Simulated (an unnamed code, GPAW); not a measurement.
# Energy-loss spectra of Te2Au (model structure) at finite momentum

What would EELS show for Te2Au (model structure) at finite q? The cell was made here by substitution or stacking, whether or not such a phase is known. The cell is first relaxed with the unnamed code.

Main program and level: GPAW 26.7.0; DFT, RPBE, plane-wave PAW (GPAW data sets), scalar-relativistic, RPA, finite momentum transfer.

### 1. Set-up

The cell holds 3 atoms: 1 Au and 2 Te. Cell: a = 4.029 Å, b = 4.029 Å, c = 29.452 Å, α = 90.0°, β = 90.0°, γ = 120.0°. All Cu replaced by Au in a single layer of CuTe2. Vacuum lies along c. The height across the vacuum is the one that the program set for its solve, not the one typed.

Structure file:

```cif
data_structure
_symmetry_space_group_name_H-M 'P 1'
_symmetry_Int_Tables_number 1
_cell_length_a 4.0290
_cell_length_b 4.0290
_cell_length_c 29.4522
_cell_angle_alpha 90.000
_cell_angle_beta 90.000
_cell_angle_gamma 120.000
_cell_volume 414.04
loop_
_atom_site_label
_atom_site_type_symbol
_atom_site_fract_x
_atom_site_fract_y
_atom_site_fract_z
_atom_site_occupancy
Au1 Au 0.33333 0.66667 0.31918 1
Te2 Te 0.00000 0.00000 0.36716 1
Te3 Te 0.66667 0.33333 0.27121 1
```

### 2. Relaxation

The structure was built or cut out here, so it is relaxed before any spectrum is computed.

This step: DFT, RPBE, plane-wave PAW, default files, scalar-relativistic, relaxation (unnamed code).

The input, input.yaml:

```yaml
crystal:
  lattice:
    - [4.0289933218, -5.8e-09, 0.0]
    - [-2.0144966559, 3.4892105713, 0.0]
    - [0.0, 0.0, 18.80137637]
  atoms:
    - { symbol: Au, position: [0.3333333333, 0.6666666667, 0.5] }
    - { symbol: Te, position: [0.0, 0.0, 0.57515659] }
    - { symbol: Te, position: [0.6666666667, 0.3333333333, 0.42484341] }
  periodic: [true, true, false]
kpoints:
  mp_grid: { grid: [7, 7, 1] }
scf:
  occupations: { method: fermi_dirac, width: 0.05 }
hamiltonian:
  xc: rpbe
output:
  forces: true
  stress: true
relax:
  f_tol: 0.02
  max_steps: 50
  cell: {}
```

Started as:

```bash
$ dft run input.yaml --threads 1 --pin off --max-ram 4096MiB --backend cpu --events-out ev --progress --plain --runs-dir out
```

Numbers of over 12 decimals in the logs are rounded to 6 here.

The log of the run:

```text
[...]
F+E_penalty+E_count = -27140.81357314 eV   max|allowed force component| = 4.072e-3 eV/Å   (the final SCF, on the basis selected at the relaxed cell)
  cell:  # Å, volume = 422.7179 Å³
    - [4.071001, -5.8470857978710805e-9, 0]
    - [-2.035500, 3.525590, 0]
    - [0, 0, 29.452189]
  atoms:
    - { symbol: Au, position: [0.333333, 0.666667, 0.319185] }
    - { symbol: Te, position: [0, -2.3149582571387085e-18, 0.372103] }
    - { symbol: Te, position: [0.666667, 0.333333, 0.266267] }
[key lines of the parts left out:]
SCF converged after 7 iterations
Free energy (F): -27140.813573 eV
Fermi energy:    -4.566551 eV
P = ½ c Tr σ = 0.0387 N/m
```

It took 28 s on 1 thread of Arm Neoverse V2, shared host; peak memory 0.57 GiB.

With the open boundary the program solves in a cell lengthened to 29.5 Å along the normal; volumes below are of that cell.

Relaxation path:

```tsv
step	energy less that of the first step (eV)	largest force component (eV/Å)	volume (Å³)
1	0.0000	1.4448	414.04
2	-0.2232	0.2859	420.52
3	-0.2356	0.0552	421.87
4	-0.2360	0.0041	422.72
5*	-0.2364	0.0041	422.72
```

Relaxation steps marked * repeat the geometry before them on a plane-wave basis chosen anew for their cell, so energy and pressure can jump there.

Forces are held to the 12 operations that the run works with; a distortion that breaks them can't arise in this run.

```tsv
cell as run	before	after	change
a (Å)	4.029	4.071	+1.0 %
b (Å)	4.029	4.071	+1.0 %
```

The atoms that moved most (Å, along periodic axes as changes of fractional coordinates times the final cell, across vacuum about the mean position):

```tsv
atom	dx	dy	dz	length
Te3	0.000	0.000	-0.146	0.146
Te2	0.000	0.000	0.146	0.146
```

Final coordinates:

```xyz
3
Lattice="4.0710 0.0000 0.0000 -2.0355 3.5256 0.0000 0.0000 0.0000 29.4522" Properties=species:S:1:pos:R:3
Au    0.0000    2.3504    9.4007
Te    0.0000    0.0000   10.9592
Te    2.0355    1.1752    7.8421
```

The relaxation ends with a largest force component of 0.0041 eV/Å.

### 3. Ground state

First the ground state: is it a metal or has it a gap?

This step: DFT, RPBE, plane-wave PAW (GPAW data sets), scalar-relativistic, ground state (GPAW 26.7.0).

The cell differs from the one that the last finished run ended in (c 29.452 → 18.801 Å).

The input, gs.py:

```python
from ase import Atoms
from ase.dft.bandgap import bandgap
from gpaw import GPAW, PW, FermiDirac

atoms = Atoms(['Au', 'Te', 'Te'],
              cell=[[4.071000784125, -0.000000005816, 0.000000000000],
                    [-2.035500387026, 3.525590100786, 0.000000000000],
                    [0.000000000000, 0.000000000000, 18.801376370000]],
              scaled_positions=[[0.333333333333, 0.666666666667, 0.500000000000],
                                [0.000000000000, 1.000000000000, 0.582895868300],
                                [0.666666666667, 0.333333333333, 0.417104131700]],
              pbc=[True, True, False])
atoms.calc = GPAW(mode=PW(500), xc='RPBE', kpts={'size': (6, 6, 1), 'gamma': True},
                  occupations=FermiDirac(0.05), maxiter=150, txt='gs.txt')
print('energy (eV)', atoms.get_potential_energy())
print('Fermi level (eV)', atoms.calc.get_fermi_level())
print('valence electrons', atoms.calc.get_number_of_electrons())
print('gap (eV)', bandgap(atoms.calc, output=None)[0])
print('direct gap (eV)', bandgap(atoms.calc, direct=True, output=None)[0])
atoms.calc.write('gs.gpw')
```

Started as:

```bash
$ OMP_NUM_THREADS=1 python gs.py
```

The log of the run:

```text
__  _  _
 | _ |_)|_||  |
 |__||  | ||/\| - 26.7.0

Versions:
  Python: 3.12.14
  ASE:    3.29.0
  Numpy:  2.5.5
  Scipy:  1.18.1
  Libxc:  7.0.0

Input parameters:
  mode=PW(ecut=500.0),
  kpts=MonkhorstPack(size=(6, 6, 1), gamma=True),
  maxiter=150,
  occupations=Occupations(name='fermi-dirac', width=0.05, fixmagmom=False),
  xc=XC(name='RPBE')

Diagonalizing LCAO Hamiltonian
Converting LCAO to pw mode

         Te

[...]
|          0 |       -13.400 |     2.000 |
|        ... |               |           |
|          3 |        -6.686 |     2.000 |
|          4 |        -6.649 |     2.000 |
[...]
|         15 |         3.197 |     0.000 |
|         16 |         3.344 |     0.000 |

No gap
No difference between direct/indirect transitions
vacuum-level: 3.510  # V

--- standard output ---
energy (eV) -7.905966
Fermi level (eV) -1.047572
valence electrons 23.0
gap (eV) 0.0
direct gap (eV) 0.0
[key lines of the parts left out:]
Converged in 10 steps
Free energy:      -7.933308
dipole moment: (-25.213519, 14.556887, -0.000582)  # |e|*Ang
```

This step gave:

* energy: -7.906 eV
* Fermi energy: -1.048 eV
* electrons: 23

There are states at the Fermi level within the smearing, so the occupations stay smeared.

### 4. Bands for the response

The response needs many more empty bands than the density does.

This step: DFT, RPBE, plane-wave PAW (GPAW data sets), scalar-relativistic, bands at fixed density (GPAW 26.7.0).

The input, nscf.py:

```python
from ase.dft.bandgap import bandgap
from gpaw import GPAW, FermiDirac

calc = GPAW('gs.gpw').fixed_density(kpts={'size': (24, 24, 1), 'gamma': True}, nbands=60, convergence={'bands': 54},
                                    occupations=FermiDirac(0.05), txt='nscf.txt')
print('gap (eV)', bandgap(calc, output=None)[0])
print('direct gap (eV)', bandgap(calc, direct=True, output=None)[0])
print('top band over the Fermi level (eV)', min(calc.get_eigenvalues(kpt=k)[53] for k in range(len(calc.get_ibz_k_points()))) - calc.get_fermi_level())
calc.write('full.gpw', mode='all')
```

Started as:

```bash
$ OMP_NUM_THREADS=1 python nscf.py
```

The log of the run:

```text
Diagonalizing LCAO Hamiltonian
Converting LCAO to pw mode
convergence criteria:
- Maximum integral of absolute [eigenst]ate change: 4e-08 eV^2 / valence electron
maximum number of iterations: 150

SCF iterations
|iter     |      energy | eigst |  dens |
|iter:   1||             | +3.66 |       |
|iter:   2||             | +2.24 |       |
|iter:   3||             | +1.29 |       |
[...]
|iter:  14||             | -6.59 |       |
|iter:  15||             | -7.08 |       |
|iter:  16||             | -7.51c|       |
SCF steps: 16
  __  _  _
 | _ |_)|_||  |
 |__||  | ||/\| - 26.7.0

Versions:
  Python: 3.12.14
  ASE:    3.29.0
  Numpy:  2.5.5
  Scipy:  1.18.1
  Libxc:  7.0.0

Input parameters:
  mode=PW(ecut=500.0),
  convergence={'bands': 54},
  gpts=array([21, 21, 98]),
  kpts=MonkhorstPack(size=(24, 24, 1), gamma=True),
  maxiter=150,
  nbands=60,
  occupations=Occupations(name='fermi-dirac', width=0.05, fixmagmom=False),
  parallel={},
  xc=XC(name='RPBE')

--- standard output ---
gap (eV) 0.0
direct gap (eV) 0.0
top band over the Fermi level (eV) 17.173707
```

### 5. Loss at finite momentum

At finite momentum transfer the loss function −Im 1/ε shows plasmons and single-particle transitions.

This step: DFT, RPBE, plane-wave PAW (GPAW data sets), scalar-relativistic, RPA, finite momentum transfer (GPAW 26.7.0).

The input, eels.py:

```python
import numpy as np
from gpaw.response.df import DielectricFunction

df = DielectricFunction('full.gpw', frequencies={'type': 'nonlinear', 'domega0': 0.03, 'omega2': 8},
                        ecut=80,
                        eta=0.1,
                        nbands=54,
                        truncation='2D',
                        txt='df.txt')
for i, q_c in enumerate([[0.0416666667, 0.0416666667, 0.0000000000], [0.0833333333, 0.0833333333, 0.0000000000], [0.2083333333, 0.2083333333, 0.0000000000], [0.3333333333, 0.3333333333, 0.0000000000], [0.5000000000, 0.5000000000, 0.0000000000]]):
    df.get_eels_spectrum(xc='RPA', q_c=np.array(q_c), filename=f'eels_{i}.csv')
```

Started as:

```bash
$ OMP_NUM_THREADS=1 python eels.py
```

The log of the run:

```text
Using integrator: PointIntegrator
NonLinearFrequencyDescriptor(from 0.000 to 31.481 eV, 400 points)
Nonperiodic BCs:  [False False  True]
Using integrator: PointIntegrator
NonLinearFrequencyDescriptor(from 0.000 to 31.481 eV, 400 points)
Nonperiodic BCs:  [False False  True]
Using integrator: PointIntegrator

Calculating chi0 body with:
    Ground state adapter containing:
    Number of spins: 1
    Number of kpoints: 576
    Number of irreducible kpoints: 61
    Number of completely occupied states: 9
    Number of partially occupied states: 13

    Linear response parametrization:
    q_c: [0.0416666667, 0.0416666667, 0.0]
    Number of frequency points: 400
    Planewave cutoff: 80.0
    Number of bands: 54
    Number of planewaves: 403
    Broadening (eta): 0.1

Integrating chi0 body.

Symmetries of q_c:
    Direct symmetries (Uq -> q): 1
    Indirect symmetries (TUq -> q): 1
In total 2 allowed symmetries.

300 groups of equivalent kpoints. 47.916667% reduction.

Integral kind: spectral function
```

Read-outs, printed or worked out from the files:

- centre of weight of the strongest loss peak in the window: 7.678 eV

The loss function −Im 1/ε(q,E) has structure finer than the step of the table below, so its rows give means over 0.5 eV, whole bins alone (the curve runs from 0 to 17.2 eV). Peaks (eV: height): q = 0.13 Å⁻¹ 3.10: 0.743, 6.87: 1.56; q = 0.26 Å⁻¹ 3.47: 0.274, 7.10: 0.732, 10.66: 0.647, 13.34: 0.743; q = 0.64 Å⁻¹ 6.99: 0.221, 16.44: 0.487; q = 1.03 Å⁻¹ 6.99: 0.135, 13.34: 0.243; q = 1.54 Å⁻¹ 13.00: 0.174.

The momentum lies along (0.50, 0.87, 0.00); shown as far as the bands summed reach, 17 eV; for a sheet the height is as the program scales it. Table of loss function −Im 1/ε(q,E) by energy loss; means over each step:

```tsv
energy loss (eV)	q = 0.13 Å⁻¹	q = 0.26 Å⁻¹	q = 0.64 Å⁻¹	q = 1.03 Å⁻¹	q = 1.54 Å⁻¹
0.5	0.0433	0.0220	0.0105	0.0152	0.00533
1.0	0.120	0.0557	0.0222	0.0127	0.00746
1.5	0.205	0.0930	0.0317	0.0181	0.00700
2.0	0.342	0.0979	0.0357	0.0206	0.0101
2.5	0.380	0.139	0.0682	0.0349	0.0171
3.0	0.571	0.186	0.0844	0.0425	0.0150
3.5	0.469	0.255	0.0883	0.0394	0.0127
4.0	0.314	0.202	0.0984	0.0454	0.0183
4.5	0.381	0.173	0.0925	0.0480	0.0245
5.0	0.543	0.215	0.0902	0.0378	0.0227
5.5	0.761	0.305	0.113	0.0373	0.0322
6.0	0.984	0.464	0.152	0.0594	0.0448
6.5	1.31	0.504	0.190	0.0805	0.0347
7.0	1.42	0.658	0.207	0.123	0.0506
7.5	1.01	0.597	0.177	0.112	0.0509
8.0	0.830	0.517	0.163	0.104	0.0520
8.5	0.888	0.570	0.199	0.101	0.0581
9.0	0.878	0.607	0.223	0.114	0.0602
9.5	0.793	0.552	0.250	0.123	0.0556
10.0	0.846	0.553	0.256	0.132	0.0600
10.5	0.898	0.614	0.262	0.164	0.0687
11.0	0.753	0.575	0.257	0.150	0.0791
11.5	0.809	0.612	0.258	0.164	0.0858
12.0	0.761	0.614	0.279	0.181	0.0975
12.5	0.839	0.636	0.314	0.214	0.139
13.0	0.830	0.734	0.340	0.230	0.168
13.5	0.732	0.713	0.332	0.234	0.158
14.0	0.663	0.650	0.340	0.209	0.152
14.5	0.640	0.675	0.376	0.219	0.148
15.0	0.604	0.692	0.394	0.237	0.157
15.5	0.488	0.643	0.426	0.252	0.179
16.0	0.469	0.572	0.441	0.258	0.188
16.5	0.438	0.541	0.481	0.257	0.196
```

### 6. Results

```yaml
centre_of_weight_of_the_strongest_loss_peak_in_the_window: 7.68 eV
```

In words: At q = 0.13 Å⁻¹ the loss function has distinct maxima near 6.9 eV, 8.7 eV, 10.5 eV and 12.8 eV. Heights and fine structure depend on the k-mesh and the broadening typed. Spin-orbit coupling is left out although heavy atoms are present. The window ends at 17 eV, and stronger loss can lie above it. 

[Machine, clock and banner lines and Python warnings are left out of the logs.]

[Logs are printed without paths, hosts, clocks, repeated set-up lines and the standing remarks that a program may print on its own settings, such as how far it seeks lower states.]

[Hosts, paths, dates, database ids (printed as entryN), source tags and the programs' standing remarks are cut or masked in the printed files.]
